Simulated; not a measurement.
**ThSO (P4/nmm): the host for defect calculations**

Aim: the runs on the perfect crystal ThSO (P4/nmm) that a defect calculation needs first.

Calculated with an electronic-structure code; plane-wave PAW DFT, r2SCAN; relaxation of the host's cell and atoms, in the first sound run; inputs show where later runs differ.

### Step 1. The starting structure

It takes space group P4/nmm (No. 129, tetragonal). Conventional cell: a = 3.974 Å, b = 3.974 Å, c = 6.776 Å, α = 90.00°, β = 90.00°, γ = 90.00°. Th has 4 O at 2.40 Å and 6 S at 2.98 to 3.80 Å nearest. Nearest to S lie 6 Th at 2.98 to 3.80 Å. Nearest to O lie 4 Th at 2.40 Å. Farther neighbours and most contacts between anions are not listed.

### Step 2. Host cell relaxation

Cell and atoms are relaxed together, until forces and stress fall under their thresholds.

cell/input.yaml

```yaml
crystal:
  lattice:
    - [3.9742156, 0.0, 0.0]
    - [0.0, 3.9742156, 0.0]
    - [0.0, 0.0, 6.7758634]
  atoms:
    - { symbol: Th, position: [0.5, 0.0, 0.80033617] }
    - { symbol: Th, position: [0.0, 0.5, 0.19966383] }
    - { symbol: S, position: [0.0, 0.5, 0.63935519] }
    - { symbol: S, position: [0.5, 0.0, 0.36064481] }
    - { symbol: O, position: [0.0, 0.0, 0.0] }
    - { symbol: O, position: [0.5, 0.5, 0.0] }
basis:
  ecutwfc: 500
  xc_grid: 2
hamiltonian:
  xc: r2scan
kpoints:
  mp_grid: { grid: [7, 7, 4] }
scf:
  occupations: { method: fixed }
  max_iter: 100
relax:
  f_tol: 0.005
  max_steps: 60
  cell: {}
output:
  forces: true
  stress: true
checkpoint:
  write: "../cell.run"
  compress: false
  write_wavefunctions: false
  write_every: 100000
```

The run is started by

```
> dft run input.yaml --threads 4 --pin off --max-ram 7536MiB --backend cpu --events-out ev --progress --plain --runs-dir out
```

Numbers of over 12 decimals in the logs are rounded to 6 here.

What it wrote:

```text
[... repeated set-up lines and file paths are left out, and long positions are rounded to six places ...]
Engine: dft, aarch64-unknown-linux-gnu
Pseudopotentials: kind: paw
Pseudopotential: Th, paw, valence charge 12, recommended cutoff 500 eV (meta_gga), Th.paw
Pseudopotential: S, paw, valence charge 6, recommended cutoff 500 eV (meta_gga), S.paw
Pseudopotential: O, paw, valence charge 6, recommended cutoff 500 eV (meta_gga), O.paw
Functional definition: r2SCAN
  parameter k0 = 0.174
  parameter k1 = 0.065
  parameter a1 = 4.9479
  exchange = r2scan_x(k0 = k0, k1 = k1, a1 = a1)
  correlation = r2scan_c
Crystal: 6 atoms, lattice volume = 107.021 Å³
Basis set: ecut = 500 eV, 2713 PW (Γ), exchange–correlation on 60×60×100 points (8 copies of the dense FFT grid, shifted against one another)
Bands: 30, of which v1, the nominal top of the filled ones, is band 24 counted from 1 (23 counted from 0)
Symmetry: 16 space group operations
Space group: P4/nmm (ITA 129), of the structure as read, at distance tolerance 4.7e-5 Å
k-points: 30 of 196
Non-local potential: Th, projectors of the file, l = 0: 3, l = 1: 2, l = 2: 2, l = 3: 3
Non-local potential: S, projectors of the file, l = 0: 2, l = 1: 2, l = 2: 2
Non-local potential: O, projectors of the file, l = 0: 2, l = 1: 2, l = 2: 1
PAW form: soft (Blöchl's): semilocal exchange-correlation on the pseudo side does not see the compensation charge
PAW frozen core: Th, regenerated for the run's functional (the file was generated under x = pbe(κ = 0.804, μ = 0.219515), c = pbe(β = 0.066725))
PAW frozen core: S, regenerated for the run's functional (the file was generated under x = pbe(κ = 0.804, μ = 0.219515), c = pbe(β = 0.066725))
PAW frozen core: O, regenerated for the run's functional (the file was generated under x = pbe(κ = 0.804, μ = 0.219515), c = pbe(β = 0.066725))
PAW one-centre angular grid: Th, 974 points (default); XC on 160 Gauss nodes
PAW one-centre angular grid: S, 302 points (default); XC on 160 Gauss nodes
PAW one-centre angular grid: O, 302 points (default); XC on 160 Gauss nodes
Initial density: superposition of atomic densities (neutral atoms: chi_scale 0, normalization atom), corrected by the library's trained network
Initial wavefunctions: pseudopotential atomic-orbital guess
Functional: x = r2scan, c = r2scan; τ floored in thin density (d = 2e-4 eV/Å³)
SCF iter   1: F=—  HF=-29452.710566 eV  |F-HF|=—  |Δ(HF+E_count)|=         —  Δρ=1.26e-2  dr2=2.33e-1  dr2_τ=1.91e-1  ethr=1.77e-3  ⟨swp⟩=4.9  Hψ=3591  notcnv=0  defer=102
preconditioner: auto → Resta (q_TF=auto, 2.387 Å⁻¹)  ε∞=4.4  [insulator: Δε(μ)=1.652 eV  Ē_g=12.913 eV  n_scr=20 (ndim 8)  ℏωp=23.8 eV  f_vac=0.000  ε∞_Penn≈4.4]
SCF iter   2: F=—  HF=-29452.854262 eV  |F-HF|=—  |Δ(HF+E_count)|=   1.44e-1  Δρ=5.72e-3  dr2=2.08e-2  dr2_τ=6.79e-3  ethr=4.86e-4  ⟨swp⟩=3.0  Hψ=1888  notcnv=0  defer=117
SCF iter   3: F=—  HF=-29452.855106 eV  |F-HF|=—  |Δ(HF+E_count)|=   8.44e-4  Δρ=2.35e-3  dr2=3.62e-3  dr2_τ=4.01e-4  ethr=4.33e-5  ⟨swp⟩=3.9  Hψ=1662  notcnv=0  defer=120
SCF iter   4: F=—  HF=-29452.855997 eV  |F-HF|=—  |Δ(HF+E_count)|=   8.91e-4  Δρ=6.63e-4  dr2=2.22e-4  dr2_τ=3.33e-5  ethr=7.54e-6  ⟨swp⟩=3.2  Hψ=1530  notcnv=0  defer=120
SCF iter   5: F=—  HF=-29452.856106 eV  |F-HF|=—  |Δ(HF+E_count)|=   1.09e-4  Δρ=1.19e-4  dr2=1.20e-5  dr2_τ=7.51e-7  ethr=4.63e-7  ⟨swp⟩=2.2  Hψ=1533  notcnv=0  defer=120
SCF iter   6: F=—  HF=-29452.856113 eV  |F-HF|=—  |Δ(HF+E_count)|=   6.77e-6  Δρ=3.13e-5  dr2=1.19e-6  dr2_τ=8.17e-8  ethr=2.49e-8  ⟨swp⟩=2.0  Hψ=1561  notcnv=0  defer=116
SCF iter   7: F=-29452.856113 eV  HF=-29452.856113 eV  |F-HF|=7.75e-10  |Δ(HF+E_count)|=   1.21e-7  Δρ=4.50e-6  dr2=2.38e-8  dr2_τ=8.16e-10  ethr=2.08e-10  ⟨swp⟩=3.6  Hψ=3863  notcnv=0
SCF 1 converged in 7 iterations: F = -29452.856113 eV  dr2 = 2.38e-8
  greatest PAW one-centre occupation: 0.973 electrons in one spin orbital (limit 2), on the Th atom at site 1 (counted from 0), in its partial waves of l = 0
relax step   1: F+E_penalty+E_count = -29452.85611266 eV  Δ(F+E_penalty+E_count) = +0.000e0 eV  max|allowed force component| = 2.626e-2 eV/Å  Δτ_max = 0.0000 Å  P = +0.098 GPa  Ω = 107.021 Å³  (7 SCF iters, dr2 threshold 1.00e-7 eV, accepted)
[... the SCF cycles and remarks between the steps are left out from here to the last step ...]
relax step   2: F+E_penalty+E_count = -29452.85545277 eV  Δ(F+E_penalty+E_count) = +6.599e-4 eV  max|allowed force component| = 9.369e-2 eV/Å  Δτ_max = 0.0056 Å  P = -0.225 GPa  Ω = 107.339 Å³  energy of the carried Pulay correction = -1.217e-4 eV  (6 SCF iters, dr2 threshold 5.41e-8 eV, rejected (line search))
relax step   3: F+E_penalty+E_count = -29452.85616940 eV  Δ(F+E_penalty+E_count) = -5.674e-5 eV  max|allowed force component| = 6.270e-3 eV/Å  Δτ_max = 0.0013 Å  P = -0.014 GPa  Ω = 107.118 Å³  energy of the carried Pulay correction = -3.727e-5 eV  (7 SCF iters, accepted)
relax step   4: F+E_penalty+E_count = -29452.85617864 eV  Δ(F+E_penalty+E_count) = -9.242e-6 eV  max|allowed force component| = 2.003e-3 eV/Å  Δτ_max = 0.0007 Å  P = -0.001 GPa  Ω = 107.107 Å³  energy of the carried Pulay correction = -3.303e-5 eV  (5 SCF iters, dr2 threshold 2.46e-9 eV, accepted)
Initial wavefunctions: pseudopotential atomic-orbital guess (no wavefunctions were taken with the density)
iter 1 solved again at ethr=3.40e-9 eV; its pass at ethr=3.10e-3 eV (dr2=1.63e-6 eV) is discarded
SCF iter   1: F=—  HF=-29452.856198 eV  |F-HF|=—  |Δ(HF+E_count)|=         —  Δρ=2.34e-5  dr2=1.08e-8  dr2_τ=2.87e-9  ethr=3.40e-9  ⟨swp⟩=4.8  Hψ=7028  notcnv=0  defer=120
SCF iter   2: F=—  HF=-29452.856201 eV  |F-HF|=—  |Δ(HF+E_count)|=   3.36e-6  Δρ=1.18e-5  dr2=2.86e-9  dr2_τ=6.44e-8  ethr=2.24e-11  ⟨swp⟩=2.7  Hψ=1641  notcnv=0  defer=120
SCF iter   3: F=—  HF=-29452.856202 eV  |F-HF|=—  |Δ(HF+E_count)|=   1.05e-6  Δρ=1.09e-6  dr2=8.45e-10  dr2_τ=2.29e-10  ethr=5.96e-12  ⟨swp⟩=2.2  Hψ=1519  notcnv=0  defer=120
SCF iter   4: F=-29452.856202 eV  HF=-29452.856202 eV  |F-HF|=9.46e-11  |Δ(HF+E_count)|=   1.40e-9  Δρ=2.13e-7  dr2=3.02e-11  dr2_τ=6.27e-12  ethr=1.00e-12  ⟨swp⟩=3.9  Hψ=4085  notcnv=0
SCF 5 converged in 4 iterations: F = -29452.856202 eV  dr2 = 3.02e-11
relax step   5: F+E_penalty+E_count = -29452.85620208 eV  Δ(F+E_penalty+E_count) = -2.344e-5 eV  max|allowed force component| = 1.972e-3 eV/Å  Δτ_max = 0.0000 Å  P = -0.002 GPa  Ω = 107.107 Å³  stress off target by 1.96e-3 GPa  SCF on the basis re-selected at this cell (its energy is not comparable with the rows above)  (4 SCF iters)
basis re-selected at this cell: Δ(F+E_penalty+E_count) = -2.344e-5 eV, ΔP = -0.000 GPa vs the last step (what re-selecting the basis moved, of the pressure what is left beyond the Pulay correction that the steps carried, after the strain that the cell walked [...]
SCF converged after 4 iterations
Free energy (F): -29452.856202 eV
Harris-Foulkes:  -29452.856202 eV  (|F-HF|=9.46e-11)
Internal energy: -29452.856202 eV  (E = F + TS)
E sigma→0 (E₀):  -29452.856202 eV
Fermi energy:    12.010915 eV
--- Per-component energies (eV) ---
  E_band       = 22.523166
  E_kinetic    = 1024.336008
  E_local      = -1747.411214  (includes V_loc(G=0)·N_el)
  E_nonlocal   = 461.780147
  E_hartree    = 604.344804
  E_xc         = -1082.393266
  E_vxc        = -798.247877  (∫ρ·V_xc dr)
  E_paw        = -25687.983309  (= ΣΔE_a)
  E_vpaw       = -168.096312  (= ΣTr[D̂ρ^β])
  E_aug_tail   = 0.002047  (compensation charges beyond the density's cutoff)
  E_vtau       = 41.470693  (kinetic-family band-sum trace: ∫τ·v_τ [+ j·A + Jᵃ·Aᵃ] dr)
  E_ewald      = -3025.543602
  E_core_change = 0.012183  (= ΣΔE_core)
  E_smearing   = -0.000000  (= −TS)
  E_closure    = -0.000000  (closes the sum)
  Σ components = -29452.856202   (vs F -29452.856202, Δ=0.00e0)
--- Forces (eV/Å), atoms counted from 1 ---
  atom   1  Th     0.00000000     0.00000000    -0.00197177
  atom   2  Th     0.00000000     0.00000000     0.00197177
  atom   3  S      0.00000000     0.00000000     0.00006789
  atom   4  S      0.00000000     0.00000000    -0.00006789
  atom   5  O      0.00000000     0.00000000     0.00000000
  atom   6  O      0.00000000     0.00000000    -0.00000000
  max |Σ_I F_I| component: 8.33e-17 eV/Å
--- Stress (GPa, compression-positive) ---
       -0.001297       0.000000       0.000000
        0.000000      -0.001297       0.000000
        0.000000       0.000000      -0.001964
  P = ⅓ Tr σ = -0.0015 GPa (-0.015 kbar)
--- Relaxed structure (4 steps of the walk, 3 accepted, 1 SCFs on fresh bases) ---
  F+E_penalty+E_count = -29452.85620208 eV   max|allowed force component| = 1.972e-3 eV/Å   (the final SCF, on the basis selected at the relaxed cell)
  cell:  # Å, volume = 107.1070 Å³
    - [3.976887, 0, 0.0]
    - [0, 3.976887, 0.0]
    - [0.0, 0.0, 6.772225]
  atoms:
    - { symbol: Th, position: [0.5, 0, 0.800530] }
    - { symbol: Th, position: [0, 0.5, 0.199470] }
    - { symbol: S, position: [0, 0.5, 0.639322] }
    - { symbol: S, position: [0.5, 0, 0.360678] }
    - { symbol: O, position: [0, 0, 0] }
    - { symbol: O, position: [0.5, 0.5, 0] }
```

It took 15 s on 4 threads of Arm Neoverse V1, shared host; peak memory 0.56 GiB.

Little changed from the start: no atom moved by 0.005 Å and no cell edge by 0.1 %.

This step gave:

```yaml
pressure: -0.001520 GPa
```

### Step 3. Primitive cell on a dense mesh

A dense mesh gives the host's converged energy, against which the supercell's sampling is tested.

This step: plane-wave PAW DFT, r2SCAN; single point of the host's primitive cell on a dense mesh.

dense/input.yaml

```yaml
crystal:
  lattice:
    - [3.9768874595, 0.0, 0.0]
    - [0.0, 3.9768874595, 0.0]
    - [0.0, 0.0, 6.7722247368]
  atoms:
    - { symbol: Th, position: [0.5, 0.0, 0.8005300014] }
    - { symbol: Th, position: [0.0, 0.5, 0.1994699986] }
    - { symbol: S, position: [0.0, 0.5, 0.6393221297] }
    - { symbol: S, position: [0.5, 0.0, 0.3606778703] }
    - { symbol: O, position: [0.0, 0.0, 0.0] }
    - { symbol: O, position: [0.5, 0.5, 0.0] }
basis:
  ecutwfc: 500
  xc_grid: 2
hamiltonian:
  xc: r2scan
kpoints:
  mp_grid: { grid: [7, 7, 4] }
scf:
  occupations: { method: fermi_dirac, width: 0.01 }
  max_iter: 80
```

What it wrote:

```text
[...]
Crystal: 6 atoms, lattice volume = 107.107 Å³
Basis set: ecut = 500 eV, 2713 PW (Γ), exchange–correlation on 60×60×100 points (8 copies of the dense FFT grid, shifted against one another)
Bands: 30, of which v1, the nominal top of the filled ones, is band 24 counted from 1 (23 counted from 0)
Symmetry: 16 space group operations
[...]
k-points: 30 of 196
[...]
SCF iter   1: F=—  HF=-29452.711473 eV  |F-HF|=—  |Δ(HF+E_count)|=         —  Δρ=1.26e-2  dr2=2.33e-1  dr2_τ=1.91e-1  ethr=1.77e-3  ⟨swp⟩=6.8  Hψ=4408  notcnv=0
[...]
SCF iter   7: F=-29452.856202 eV  HF=-29452.856202 eV  |F-HF|=1.83e-9  |Δ(HF+E_count)|=   1.20e-7  Δρ=4.30e-6  dr2=2.18e-8  dr2_τ=7.77e-10  ethr=2.23e-10  ⟨swp⟩=2.0  Hψ=2554  notcnv=0
SCF 1 converged in 7 iterations: F = -29452.856202 eV  dr2 = 2.18e-8
[...]
SCF converged after 7 iterations
Free energy (F): -29452.856202 eV
[...]
Internal energy: -29452.856202 eV  (E = F + TS)
E sigma→0 (E₀):  -29452.856202 eV
Fermi energy:    12.775252 eV
[...]
```

It took 3.1 s on 4 threads; peak memory 0.53 GiB.

In the SCF lines HF is the Harris–Foulkes energy and dr2 the Hartree energy of the density residual, in eV; the loop may stop once dr2 is under the threshold and the program's other checks hold. Hψ counts applications of the Hamiltonian.

### Step 4. Self-consistent run

This step: plane-wave PAW DFT, r2SCAN; single point of the defect-free supercell, a test of its k-points.

System of this step: ThSO (P4/nmm). The cell holds 48 atoms: 16 Th, 16 S and 16 O. Its edges and angles: a = 7.954 Å, b = 7.954 Å, c = 13.544 Å, α = 90.0°, β = 90.0°, γ = 90.0°.

pristine.sampling/input.yaml

```yaml
crystal:
  lattice:
    - [7.9537749189, 0.0, 0.0]
    - [0.0, 7.9537749189, 0.0]
    - [0.0, 0.0, 13.5444494736]
  atoms:
    - { symbol: Th, position: [0.25, 0.0, 0.4002650007] }
    - { symbol: Th, position: [0.0, 0.25, 0.0997349993] }
    - { symbol: S, position: [0.0, 0.25, 0.3196610648] }
    - { symbol: S, position: [0.25, 0.0, 0.1803389352] }
    - { symbol: O, position: [0.0, 0.0, 0.0] }
    - { symbol: O, position: [0.25, 0.25, 0.0] }
    - { symbol: Th, position: [0.25, 0.0, 0.9002650007] }
    - { symbol: Th, position: [0.0, 0.25, 0.5997349993] }
    - { symbol: S, position: [0.0, 0.25, 0.8196610648] }
    - { symbol: S, position: [0.25, 0.0, 0.6803389352] }
    - { symbol: O, position: [0.0, 0.0, 0.5] }
    - { symbol: O, position: [0.25, 0.25, 0.5] }
    - { symbol: Th, position: [0.25, 0.5, 0.4002650007] }
    - { symbol: Th, position: [0.0, 0.75, 0.0997349993] }
    - { symbol: S, position: [0.0, 0.75, 0.3196610648] }
    - { symbol: S, position: [0.25, 0.5, 0.1803389352] }
    - { symbol: O, position: [0.0, 0.5, 0.0] }
    - { symbol: O, position: [0.25, 0.75, 0.0] }
    - { symbol: Th, position: [0.25, 0.5, 0.9002650007] }
    - { symbol: Th, position: [0.0, 0.75, 0.5997349993] }
    - { symbol: S, position: [0.0, 0.75, 0.8196610648] }
    - { symbol: S, position: [0.25, 0.5, 0.6803389352] }
    - { symbol: O, position: [0.0, 0.5, 0.5] }
    - { symbol: O, position: [0.25, 0.75, 0.5] }
    - { symbol: Th, position: [0.75, 0.0, 0.4002650007] }
    - { symbol: Th, position: [0.5, 0.25, 0.0997349993] }
    - { symbol: S, position: [0.5, 0.25, 0.3196610648] }
    - { symbol: S, position: [0.75, 0.0, 0.1803389352] }
    - { symbol: O, position: [0.5, 0.0, 0.0] }
    - { symbol: O, position: [0.75, 0.25, 0.0] }
    - { symbol: Th, position: [0.75, 0.0, 0.9002650007] }
    - { symbol: Th, position: [0.5, 0.25, 0.5997349993] }
    - { symbol: S, position: [0.5, 0.25, 0.8196610648] }
    - { symbol: S, position: [0.75, 0.0, 0.6803389352] }
    - { symbol: O, position: [0.5, 0.0, 0.5] }
    - { symbol: O, position: [0.75, 0.25, 0.5] }
    - { symbol: Th, position: [0.75, 0.5, 0.4002650007] }
    - { symbol: Th, position: [0.5, 0.75, 0.0997349993] }
    - { symbol: S, position: [0.5, 0.75, 0.3196610648] }
    - { symbol: S, position: [0.75, 0.5, 0.1803389352] }
    - { symbol: O, position: [0.5, 0.5, 0.0] }
    - { symbol: O, position: [0.75, 0.75, 0.0] }
    - { symbol: Th, position: [0.75, 0.5, 0.9002650007] }
    - { symbol: Th, position: [0.5, 0.75, 0.5997349993] }
    - { symbol: S, position: [0.5, 0.75, 0.8196610648] }
    - { symbol: S, position: [0.75, 0.5, 0.6803389352] }
    - { symbol: O, position: [0.5, 0.5, 0.5] }
    - { symbol: O, position: [0.75, 0.75, 0.5] }
basis:
  ecutwfc: 500
  xc_grid: 2
hamiltonian:
  xc: r2scan
kpoints:
  mp_grid: { grid: [1, 1, 1] }
scf:
  occupations: { method: fermi_dirac, width: 0.01 }
  max_iter: 80
```

What it wrote:

```text
[...]
Crystal: 48 atoms, lattice volume = 856.856 Å³
Basis set: ecut = 500 eV, 21777 PW (Γ), exchange–correlation on 120×120×200 points (8 copies of the dense FFT grid, shifted against one another)
Bands: 240, of which v1, the nominal top of the filled ones, is band 192 counted from 1 (191 counted from 0)
Symmetry: 128 space group operations
[...]
k-points: 1
[...]
SCF iter   1: F=—  HF=-235619.783602 eV  |F-HF|=—  |Δ(HF+E_count)|=         —  Δρ=1.37e-2  dr2=2.24e0  dr2_τ=1.60e0  ethr=1.77e-3  ⟨swp⟩=7.0  Hψ=1065  notcnv=0  defer=9
[...]
SCF iter   3: F=—  HF=-235620.864441 eV  |F-HF|=—  |Δ(HF+E_count)|=   6.73e-3  Δρ=2.51e-3  dr2=3.58e-2  dr2_τ=3.48e-3  ethr=5.07e-5  ⟨swp⟩=4.0  Hψ=396  notcnv=0  defer=26
automatic band count: iteration 3 solves 222 bands in place of 240: the levels show a gap, and the empty bands left out lie too high to hold charge; the band table lists the bands solved (type scf.n_extra_bands for more)
SCF iter   4: F=—  HF=-235620.872234 eV  |F-HF|=—  |Δ(HF+E_count)|=   7.79e-3  Δρ=7.48e-4  dr2=2.50e-3  dr2_τ=3.48e-4  ethr=9.32e-6  ⟨swp⟩=3.0  Hψ=334  notcnv=0  defer=26
[...]
SCF iter   7: F=-235620.872795 eV  HF=-235620.872795 eV  |F-HF|=1.00e-7  |Δ(HF+E_count)|=   1.66e-7  Δρ=4.50e-6  dr2=1.61e-7  dr2_τ=7.95e-9  ethr=2.23e-10  ⟨swp⟩=3.0  Hψ=610  notcnv=0
SCF 1 converged in 7 iterations: F = -235620.872795 eV  dr2 = 1.61e-7
[...]
SCF converged after 7 iterations
Free energy (F): -235620.872795 eV
[...]
Internal energy: -235620.872795 eV  (E = F + TS)
E sigma→0 (E₀):  -235620.872795 eV
Fermi energy:    12.790362 eV
[...]
```

The job ended after 7 s (4 threads; peak memory 1.3 GiB).

This step gave:

```yaml
energy_over_dense_mesh: 0.04118 eV/atom
```

(Continued in part 2 of 3.)

[Logs are printed without paths, hosts, clocks, repeated set-up lines and the standing remarks that a program may print on its own settings, such as how far it seeks lower states.]

[Hosts, paths, dates, database ids (printed as entryN), source tags and the programs' standing remarks are cut or masked in the printed files.]

[Runs of the host that timed out are not shown.]

[For some hosts the program warned that the k-mesh of the response run may be too coarse for force constants and the static dielectric constant; such warnings are not always shown.]

[The program warned that the k-mesh of a response run behind this text may be too coarse: force constants, and the static dielectric constant and all else formed from them, are not shown converged.]
